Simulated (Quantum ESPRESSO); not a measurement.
# PbS (Galena) under uniaxial strain along [110], part 2 of 3

How do the gap, the valleys and the masses of PbS (Galena) change under stress along [110]? The cell was relaxed beforehand at this level; its volume lies 4.0 % over that of the starting entry.

Quantum ESPRESSO 7.5; DFT PBE, scalar-relativistic, plane waves, SSSP efficiency pseudopotentials.

So far, gap (eV): step 4 (band edges, strain +0 %) 0.505; step 6 (strain -0.005) 0.465; step 8 (strain 0.005) 0.478.

The database entry behind the starting cell differs from later determinations by our own check (about 0.1 % short), so it need not match the best structure at ambient conditions.

### Step 10. Band edges, strain -1 %

bands.in

```
&control
  verbosity = 'high'
   calculation = 'bands'
   prefix = 'x'
   outdir = './tmp'
   pseudo_dir = './pseudo'
/
&system
  nbnd = 18
   ibrav = 0
   nat = 2
   ntyp = 2
   ecutwfc = 45.0
   ecutrho = 360.0
   occupations = 'smearing'
   smearing = 'gaussian'
   degauss = 0.001
/
&electrons
  diago_full_acc = .true.
  diago_thr_init = 1.0d-9
   conv_thr = 1.0d-10
   mixing_beta = 0.7
   electron_maxstep = 100
/
ATOMIC_SPECIES
 Pb    207.2000  Pb.upf
 S      32.0600  S.upf
CELL_PARAMETERS angstrom
    -0.023439039    2.997847082    3.006356503
     2.997847082   -0.023439039    3.006356503
     2.974408043    2.974408043    0.000000000
ATOMIC_POSITIONS crystal
 Pb     0.000000000   0.000000000   0.000000000
 S      0.500000000   0.500000000   0.500000000
K_POINTS crystal
 212
   0.000000000  0.500000000  0.000000000 1
  -0.000149218  0.519084887  0.018935670 1
   0.019084887  0.499850782  0.018935670 1
   0.019139060  0.519139060  0.000000000 1
   0.013389540  0.513389540  0.026779081 1
  -0.013600566  0.513600566  0.000000000 1
   0.013427846  0.527028412  0.013389540 1
  -0.013638872  0.499961694  0.013389540 1
      [... 204 more points cut here ...]
```

On the command line:

```sh
OMP_NUM_THREADS=1 mpirun -n 4 pw.x -nk 4 -in bands.in > bands.out
```

What it wrote:

```text
[banner, memory and clock lines left out]
Program PWSCF v.7.5

     file Pb.upf: wavefunction(s)  6S renormalized

     Atomic positions and unit cell read from directory:
     ./tmp/x.save/

     Message from routine setup:
     using ibrav=0 with symmetry is DISCOURAGED, use correct ibrav instead

     G-vector sticks info

     bravais-lattice index     =            0
     lattice parameter (alat)  =       8.0232  a.u.
     unit-cell volume          =     364.6359 (a.u.)^3
     number of atoms/cell      =            2
     number of atomic types    =            2
[...]
-8.7199  -8.7148  -8.6993  -8.6621  -8.6596  -4.0698  -0.6055   6.4197
[...]
18.5633  20.4248

          k = 0.3513-0.3243 0.3531 (  1871 PWs)   bands (ev):

[...]
18.5633  20.4248

          k = 0.3513-0.3513 0.3801 (  1870 PWs)   bands (ev):

[...]
18.5751  20.4044

     [... levels at further points cut ...]
          k = 0.3881 0.3256-0.3843 (  1864 PWs)   bands (ev):

    -8.7179  -8.7137  -8.7011  -8.6619  -8.6605  -4.0449  -0.5370   6.2849
     6.3758   7.8372   8.6278  10.1439  10.2314  16.5968  18.1810  18.2941
    18.6751  20.5375

     XML data file, pseudopotentials, collected wavefunctions
```

Run time: 39 s. Hardware: 4 MPI ranks of Intel Xeon Platinum 8375C at 2.90GHz (Ice Lake), shared host; peak memory 0.18 GiB; 2.6 min of CPU time.

Principal masses from central differences at 0.008 and 0.03 1/Å; none where several bands meet, where no mass tensor could be fitted or where the gap at the point is too small for a parabola; 0.04 and 0.08 1/Å away from Γ, extrapolated to zero step, since the plane-wave count jumps with k. Band extrema:

```csv
band,point,k1,k2,k3,valleys in the zone,degeneracy,E - E_VBM (eV),direct gap there (eV),m1 (m_e),m2 (m_e),m3 (m_e),DOS mass of one valley (m_e),conductivity mass (m_e),non-parabolicity (1/eV)
conduction,L,0,0.5,0,2,1,0.4994,0.4994,0.146,0.164,0.167,0.158,0.158,-
conduction,L,0,0,0.5,2,1,0.4229,0.4817,0.153,0.153,0.171,0.159,0.158,-
valence,L,0,0.5,0,2,1,0,0.4994,0.132,0.134,0.187,0.149,0.147,-
valence,L,0,0,0.5,2,1,-0.0588,0.4817,0.13,0.132,0.195,0.15,0.147,-
```

The gap is 0.423 eV, -82 meV against the first member of the series.

### Step 11. Cell, strain +1 %

The cell differs from the one that the last finished run ended in (c 4.206 → 4.291 Å, α 60.3 → 59.7°, β 60.3 → 59.7°, γ 60.4 → 59.6°; other edges change by under 0.2 %).

scf.in

```
&control
   calculation = 'scf'
   prefix = 'x'
   outdir = './tmp'
   pseudo_dir = './pseudo'
   tprnfor = .true.
   tstress = .true.
/
&system
   ibrav = 0
   nat = 2
   ntyp = 2
   ecutwfc = 45.0
   ecutrho = 360.0
   occupations = 'smearing'
   smearing = 'gaussian'
   degauss = 0.001
/
&electrons
   conv_thr = 1.0d-10
   mixing_beta = 0.7
   electron_maxstep = 100
/
ATOMIC_SPECIES
 Pb    207.2000  Pb.upf
 S      32.0600  S.upf
CELL_PARAMETERS angstrom
     0.023011156    3.011485939    3.002782955
     3.011485939    0.023011156    3.002782955
     3.034497095    3.034497095    0.000000000
ATOMIC_POSITIONS crystal
 Pb     0.000000000   0.000000000   0.000000000
 S      0.500000000   0.500000000   0.500000000
K_POINTS automatic
 8 8 8 0 0 0
```

On the command line:

```sh
OMP_NUM_THREADS=1 mpirun -n 4 pw.x -nk 4 -in scf.in > scf.out
```

What it wrote:

```text
[banner, memory and clock lines left out]
Program PWSCF v.7.5

     file Pb.upf: wavefunction(s)  6S renormalized
     Message from routine setup:
     using ibrav=0 with symmetry is DISCOURAGED, use correct ibrav instead

     G-vector sticks info

     bravais-lattice index     =            0
     lattice parameter (alat)  =       8.0366  a.u.
     unit-cell volume          =     367.5250 (a.u.)^3
     number of atoms/cell      =            2
[...]
atom    2 type  2   force =     0.00000000    0.00000000    0.00000000

     Total force =     0.000000     Total SCF correction =     0.000000

     Computing stress (Cartesian axis) and pressure

          total   stress  (Ry/bohr**3)                   (kbar)     P=       -2.01
[...]
-0.00002087  -0.00002058   0.00000000           -3.07       -3.03        0.00
   0.00000000   0.00000000   0.00000011            0.00        0.00        0.02

     XML data file, charge density, pseudopotentials, collected wavefunctions
[key lines of the parts left out:]
!    total energy              =    -894.73358084 Ry
the Fermi energy is     8.3026 ev
convergence has been achieved in  11 iterations
```

Wall time 19 s (4 MPI ranks); peak memory 0.18 GiB; 74 s of CPU time.

With a free strain of -0.53 % and -0.06 %, built into this cell, the stress on the free axes is gone.

### Step 12. Band edges, strain +1 %

bands.in

```
&control
  verbosity = 'high'
   calculation = 'bands'
   prefix = 'x'
   outdir = './tmp'
   pseudo_dir = './pseudo'
/
&system
  nbnd = 18
   ibrav = 0
   nat = 2
   ntyp = 2
   ecutwfc = 45.0
   ecutrho = 360.0
   occupations = 'smearing'
   smearing = 'gaussian'
   degauss = 0.001
/
&electrons
  diago_full_acc = .true.
  diago_thr_init = 1.0d-9
   conv_thr = 1.0d-10
   mixing_beta = 0.7
   electron_maxstep = 100
/
ATOMIC_SPECIES
 Pb    207.2000  Pb.upf
 S      32.0600  S.upf
CELL_PARAMETERS angstrom
     0.023011156    3.011485939    3.002782955
     3.011485939    0.023011156    3.002782955
     3.034497095    3.034497095    0.000000000
ATOMIC_POSITIONS crystal
 Pb     0.000000000   0.000000000   0.000000000
 S      0.500000000   0.500000000   0.500000000
K_POINTS crystal
 212
   0.000000000  0.500000000  0.000000000 1
   0.000146494  0.519171715  0.019318208 1
   0.019171715  0.500146494  0.019318208 1
   0.019116310  0.519116310  0.000000000 1
   0.013660036  0.513660036  0.027320072 1
  -0.013452863  0.513452863  0.000000000 1
   0.013620859  0.527073722  0.013660036 1
  -0.013413686  0.500039177  0.013660036 1
      [... 204 more points cut here ...]
```

On the command line:

```sh
OMP_NUM_THREADS=1 mpirun -n 4 pw.x -nk 4 -in bands.in > bands.out
```

What it wrote:

```text
[banner, memory and clock lines left out]
Program PWSCF v.7.5

     file Pb.upf: wavefunction(s)  6S renormalized

     Atomic positions and unit cell read from directory:
     ./tmp/x.save/

     Message from routine setup:
     using ibrav=0 with symmetry is DISCOURAGED, use correct ibrav instead

     G-vector sticks info

     bravais-lattice index     =            0
     lattice parameter (alat)  =       8.0366  a.u.
     unit-cell volume          =     367.5250 (a.u.)^3
     number of atoms/cell      =            2
     number of atomic types    =            2
[...]
-8.8268  -8.8222  -8.8115  -8.7732  -8.7706  -4.1242  -0.6306   6.2830
[...]
18.5281  20.2998

          k = 0.3558-0.3287 0.3541 (  1881 PWs)   bands (ev):

[...]
18.5281  20.2998

          k = 0.3558-0.3558 0.3811 (  1880 PWs)   bands (ev):

[...]
18.5261  20.3278

     [... levels at further points cut ...]
          k = 0.3816 0.3191-0.3853 (  1885 PWs)   bands (ev):

    -8.8279  -8.8251  -8.8088  -8.7737  -8.7712  -4.1342  -0.6687   6.2476
     6.3122   7.7718   8.6002  10.1064  10.2116  16.4810  18.0266  18.1651
    18.3791  20.2705

     XML data file, pseudopotentials, collected wavefunctions
```

Run time: 53 s. Hardware: 4 MPI ranks; peak memory 0.18 GiB.

Principal masses from central differences at 0.008 and 0.03 1/Å; none where several bands meet, where no mass tensor could be fitted or where the gap at the point is too small for a parabola; 0.04 and 0.08 1/Å away from Γ, extrapolated to zero step, since the plane-wave count jumps with k. Band extrema:

```csv
band,point,k1,k2,k3,valleys in the zone,degeneracy,E - E_VBM (eV),direct gap there (eV),m1 (m_e),m2 (m_e),m3 (m_e),DOS mass of one valley (m_e),conductivity mass (m_e),non-parabolicity (1/eV)
conduction,L,0,0.5,0,2,1,0.4508,0.5055,0.153,0.157,0.175,0.161,0.161,-
conduction,L,0,0,0.5,2,1,0.5268,0.5268,0.15,0.166,0.167,0.161,0.161,-
valence,L,0,0.5,0,2,1,-0.0547,0.5055,0.132,0.136,0.205,0.154,0.152,-
valence,L,0,0,0.5,2,1,0,0.5268,0.134,0.138,0.197,0.154,0.152,-
```

The gap is 0.451 eV, -54 meV against the first member of the series.

### Step 13. Cell, strain -1.5 %

The cell differs from the one that the last finished run ended in (a 4.253 → 4.244 Å, b 4.253 → 4.244 Å, c 4.291 → 4.185 Å, α 59.7 → 60.5°, β 59.7 → 60.5°, γ 59.6 → 60.6°).

scf.in, as its differences from that of step 11:

```diff
@@ -27,5 +27,5 @@
 CELL_PARAMETERS angstrom
-     0.023011156    3.011485939    3.002782955
-     3.011485939    0.023011156    3.002782955
-     3.034497095    3.034497095    0.000000000
+    -0.035306831    2.994692611    3.007148333
+     2.994692611   -0.035306831    3.007148333
+     2.959385780    2.959385780    0.000000000
 ATOMIC_POSITIONS crystal
```

On the command line:

```sh
OMP_NUM_THREADS=1 mpirun -n 4 pw.x -nk 4 -in scf.in > scf.out
```

What it wrote:

```text
[banner, memory and clock lines left out]
Program PWSCF v.7.5

     file Pb.upf: wavefunction(s)  6S renormalized
     Message from routine setup:
     using ibrav=0 with symmetry is DISCOURAGED, use correct ibrav instead

     G-vector sticks info

     bravais-lattice index     =            0
     lattice parameter (alat)  =       8.0202  a.u.
     unit-cell volume          =     363.9365 (a.u.)^3
     number of atoms/cell      =            2
[...]
atom    2 type  2   force =     0.00000000    0.00000000    0.00000000

     Total force =     0.000000     Total SCF correction =     0.000000

     Computing stress (Cartesian axis) and pressure

          total   stress  (Ry/bohr**3)                   (kbar)     P=        3.17
[...]
0.00003223   0.00003230   0.00000000            4.74        4.75        0.00
  -0.00000000  -0.00000000  -0.00000001           -0.00       -0.00       -0.00

     XML data file, charge density, pseudopotentials, collected wavefunctions
[key lines of the parts left out:]
!    total energy              =    -894.73347200 Ry
the Fermi energy is     8.4064 ev
convergence has been achieved in  12 iterations
```

The job ended after 20 s (4 MPI ranks; peak memory 0.18 GiB; 80 s of CPU time).

With a free strain of +0.85 % and +0.09 %, built into this cell, the stress on the free axes is gone.

### Step 14. Band edges, strain -1.5 %

bands.in

```
&control
  verbosity = 'high'
   calculation = 'bands'
   prefix = 'x'
   outdir = './tmp'
   pseudo_dir = './pseudo'
/
&system
  nbnd = 18
   ibrav = 0
   nat = 2
   ntyp = 2
   ecutwfc = 45.0
   ecutrho = 360.0
   occupations = 'smearing'
   smearing = 'gaussian'
   degauss = 0.001
/
&electrons
  diago_full_acc = .true.
  diago_thr_init = 1.0d-9
   conv_thr = 1.0d-10
   mixing_beta = 0.7
   electron_maxstep = 100
/
ATOMIC_SPECIES
 Pb    207.2000  Pb.upf
 S      32.0600  S.upf
CELL_PARAMETERS angstrom
    -0.035306831    2.994692611    3.007148333
     2.994692611   -0.035306831    3.007148333
     2.959385780    2.959385780    0.000000000
ATOMIC_POSITIONS crystal
 Pb     0.000000000   0.000000000   0.000000000
 S      0.500000000   0.500000000   0.500000000
K_POINTS crystal
 212
   0.000000000  0.500000000  0.000000000 1
  -0.000224770  0.519064805  0.018840035 1
   0.019064805  0.499775230  0.018840035 1
   0.019144101  0.519144101  0.000000000 1
   0.013321917  0.513321917  0.026643833 1
  -0.013639790  0.513639790  0.000000000 1
   0.013377987  0.527017777  0.013321917 1
  -0.013695860  0.499943930  0.013321917 1
      [... 204 more points cut here ...]
```

On the command line:

```sh
OMP_NUM_THREADS=1 mpirun -n 4 pw.x -nk 4 -in bands.in > bands.out
```

What it wrote:

```text
[banner, memory and clock lines left out]
Program PWSCF v.7.5

     file Pb.upf: wavefunction(s)  6S renormalized

     Atomic positions and unit cell read from directory:
     ./tmp/x.save/

     Message from routine setup:
     using ibrav=0 with symmetry is DISCOURAGED, use correct ibrav instead

     G-vector sticks info

     bravais-lattice index     =            0
     lattice parameter (alat)  =       8.0202  a.u.
     unit-cell volume          =     363.9365 (a.u.)^3
     number of atoms/cell      =            2
     number of atomic types    =            2
[...]
-8.6960  -8.6881  -8.6723  -8.6362  -8.6326  -4.0563  -0.6005   6.4436
[...]
18.6112  20.4032

          k = 0.3502-0.3232 0.3528 (  1864 PWs)   bands (ev):

[...]
18.6112  20.4032

          k = 0.3502-0.3502 0.3799 (  1868 PWs)   bands (ev):

[...]
18.6252  20.3845

     [... levels at further points cut ...]
          k = 0.3897 0.3273-0.3840 (  1859 PWs)   bands (ev):

    -8.6923  -8.6873  -8.6749  -8.6353  -8.6339  -4.0221  -0.5038   6.2925
     6.3930   7.8515   8.6312  10.1518  10.2374  16.6236  18.1849  18.2978
    18.8166  20.5661

     XML data file, pseudopotentials, collected wavefunctions
```

Wall time 45 s (4 MPI ranks); peak memory 0.18 GiB; 3 min of CPU time.

Principal masses from central differences at 0.008 and 0.03 1/Å; none where several bands meet, where no mass tensor could be fitted or where the gap at the point is too small for a parabola; 0.04 and 0.08 1/Å away from Γ, extrapolated to zero step, since the plane-wave count jumps with k. Band extrema:

```csv
band,point,k1,k2,k3,valleys in the zone,degeneracy,E - E_VBM (eV),direct gap there (eV),m1 (m_e),m2 (m_e),m3 (m_e),DOS mass of one valley (m_e),conductivity mass (m_e),non-parabolicity (1/eV)
conduction,L,0,0.5,0,2,1,0.4945,0.4945,0.139,0.166,0.171,0.158,0.157,-
conduction,L,0,0,0.5,2,1,0.3797,0.4692,0.149,0.15,0.177,0.158,0.158,-
valence,L,0,0.5,0,2,1,0,0.4945,0.131,0.134,0.182,0.148,0.146,-
valence,L,0,0,0.5,2,1,-0.0895,0.4692,0.128,0.132,0.194,0.149,0.146,-
```

The gap is 0.380 eV, -125 meV against the first member of the series.

### Step 15. Cell, strain +1.5 %

The cell differs from the one that the last finished run ended in (a 4.244 → 4.255 Å, b 4.244 → 4.255 Å, c 4.185 → 4.313 Å, α 60.5 → 59.5°, β 60.5 → 59.5°, γ 60.6 → 59.4°).

scf.in, as its differences from that of step 13:

```diff
@@ -27,5 +27,5 @@
 CELL_PARAMETERS angstrom
-    -0.035306831    2.994692611    3.007148333
-     2.994692611   -0.035306831    3.007148333
-     2.959385780    2.959385780    0.000000000
+     0.034424224    3.015095134    3.001778350
+     3.015095134    0.034424224    3.001778350
+     3.049519358    3.049519358    0.000000000
 ATOMIC_POSITIONS crystal
```

On the command line:

```sh
OMP_NUM_THREADS=1 mpirun -n 4 pw.x -nk 4 -in scf.in > scf.out
```

What it wrote:

```text
[banner, memory and clock lines left out]
Program PWSCF v.7.5

     file Pb.upf: wavefunction(s)  6S renormalized
     Message from routine setup:
     using ibrav=0 with symmetry is DISCOURAGED, use correct ibrav instead

     G-vector sticks info

     bravais-lattice index     =            0
     lattice parameter (alat)  =       8.0403  a.u.
     unit-cell volume          =     368.2567 (a.u.)^3
     number of atoms/cell      =            2
[...]
atom    2 type  2   force =     0.00000000    0.00000000    0.00000000

     Total force =     0.000000     Total SCF correction =     0.000000

     Computing stress (Cartesian axis) and pressure

          total   stress  (Ry/bohr**3)                   (kbar)     P=       -3.07
[...]
-0.00003118  -0.00003125   0.00000000           -4.59       -4.60        0.00
  -0.00000000   0.00000000  -0.00000011           -0.00        0.00       -0.02

     XML data file, charge density, pseudopotentials, collected wavefunctions
[key lines of the parts left out:]
!    total energy              =    -894.73348727 Ry
the Fermi energy is     8.0929 ev
convergence has been achieved in  11 iterations
```

Wall time 23 s (4 MPI ranks); peak memory 0.18 GiB.

With a free strain of -0.79 % and -0.09 %, built into this cell, the stress on the free axes is gone.

### Step 16. Band edges, strain +1.5 %

bands.in

```
&control
  verbosity = 'high'
   calculation = 'bands'
   prefix = 'x'
   outdir = './tmp'
   pseudo_dir = './pseudo'
/
&system
  nbnd = 18
   ibrav = 0
   nat = 2
   ntyp = 2
   ecutwfc = 45.0
   ecutrho = 360.0
   occupations = 'smearing'
   smearing = 'gaussian'
   degauss = 0.001
/
&electrons
  diago_full_acc = .true.
  diago_thr_init = 1.0d-9
   conv_thr = 1.0d-10
   mixing_beta = 0.7
   electron_maxstep = 100
/
ATOMIC_SPECIES
 Pb    207.2000  Pb.upf
 S      32.0600  S.upf
CELL_PARAMETERS angstrom
     0.034424224    3.015095134    3.001778350
     3.015095134    0.034424224    3.001778350
     3.049519358    3.049519358    0.000000000
ATOMIC_POSITIONS crystal
 Pb     0.000000000   0.000000000   0.000000000
 S      0.500000000   0.500000000   0.500000000
K_POINTS crystal
 212
   0.000000000  0.500000000  0.000000000 1
   0.000219151  0.519194692  0.019413843 1
   0.019194692  0.500219151  0.019413843 1
   0.019109915  0.519109915  0.000000000 1
   0.013727660  0.513727660  0.027455320 1
  -0.013417733  0.513417733  0.000000000 1
   0.013667714  0.527085447  0.013727660 1
  -0.013357787  0.500059947  0.013727660 1
      [... 204 more points cut here ...]
```

On the command line:

```sh
OMP_NUM_THREADS=1 mpirun -n 4 pw.x -nk 4 -in bands.in > bands.out
```

What it wrote:

```text
[banner, memory and clock lines left out]
Program PWSCF v.7.5

     file Pb.upf: wavefunction(s)  6S renormalized

     Atomic positions and unit cell read from directory:
     ./tmp/x.save/

     Message from routine setup:
     using ibrav=0 with symmetry is DISCOURAGED, use correct ibrav instead

     G-vector sticks info

     bravais-lattice index     =            0
     lattice parameter (alat)  =       8.0403  a.u.
     unit-cell volume          =     368.2567 (a.u.)^3
     number of atoms/cell      =            2
     number of atomic types    =            2
[...]
-8.8556  -8.8491  -8.8398  -8.8023  -8.7985  -4.1376  -0.6377   6.2452
[...]
18.5703  20.2255

          k = 0.3569-0.3298 0.3544 (  1879 PWs)   bands (ev):

[...]
18.5703  20.2255

          k = 0.3569-0.3569 0.3814 (  1880 PWs)   bands (ev):

[...]
18.5740  20.2536

     [... levels at further points cut ...]
          k = 0.3801 0.3175-0.3856 (  1888 PWs)   bands (ev):

    -8.8574  -8.8531  -8.8361  -8.8025  -8.7994  -4.1557  -0.7010   6.2358
     6.2993   7.7539   8.5906  10.0964  10.2075  16.4506  17.8999  18.1595
    18.3721  20.1912

     XML data file, pseudopotentials, collected wavefunctions
```

Wall time 43 s (4 MPI ranks); peak memory 0.18 GiB.

Principal masses from central differences at 0.008 and 0.03 1/Å; none where several bands meet, where no mass tensor could be fitted or where the gap at the point is too small for a parabola; 0.04 and 0.08 1/Å away from Γ, extrapolated to zero step, since the plane-wave count jumps with k. Band extrema:

```csv
band,point,k1,k2,k3,valleys in the zone,degeneracy,E - E_VBM (eV),direct gap there (eV),m1 (m_e),m2 (m_e),m3 (m_e),DOS mass of one valley (m_e),conductivity mass (m_e),non-parabolicity (1/eV)
conduction,L,0,0.5,0,2,1,0.423,0.5036,0.15,0.155,0.183,0.162,0.161,-
conduction,L,0,0,0.5,2,1,0.537,0.537,0.146,0.169,0.171,0.161,0.161,-
valence,L,0,0.5,0,2,1,-0.0806,0.5036,0.132,0.138,0.209,0.156,0.153,-
valence,L,0,0,0.5,2,1,0,0.537,0.134,0.14,0.197,0.155,0.153,-
```

The gap is 0.423 eV, -82 meV against the first member of the series.

(Continued in part 3 of 3.)

[Launcher and loader lines and one remark on files are left out of these logs.]

[Logs are printed without paths, hosts, clocks, repeated set-up lines and the standing remarks that a program may print on its own settings, such as how far it seeks lower states.]

[Hosts, paths, dates, database ids (printed as entryN), source tags and the programs' standing remarks are cut or masked in the printed files.]
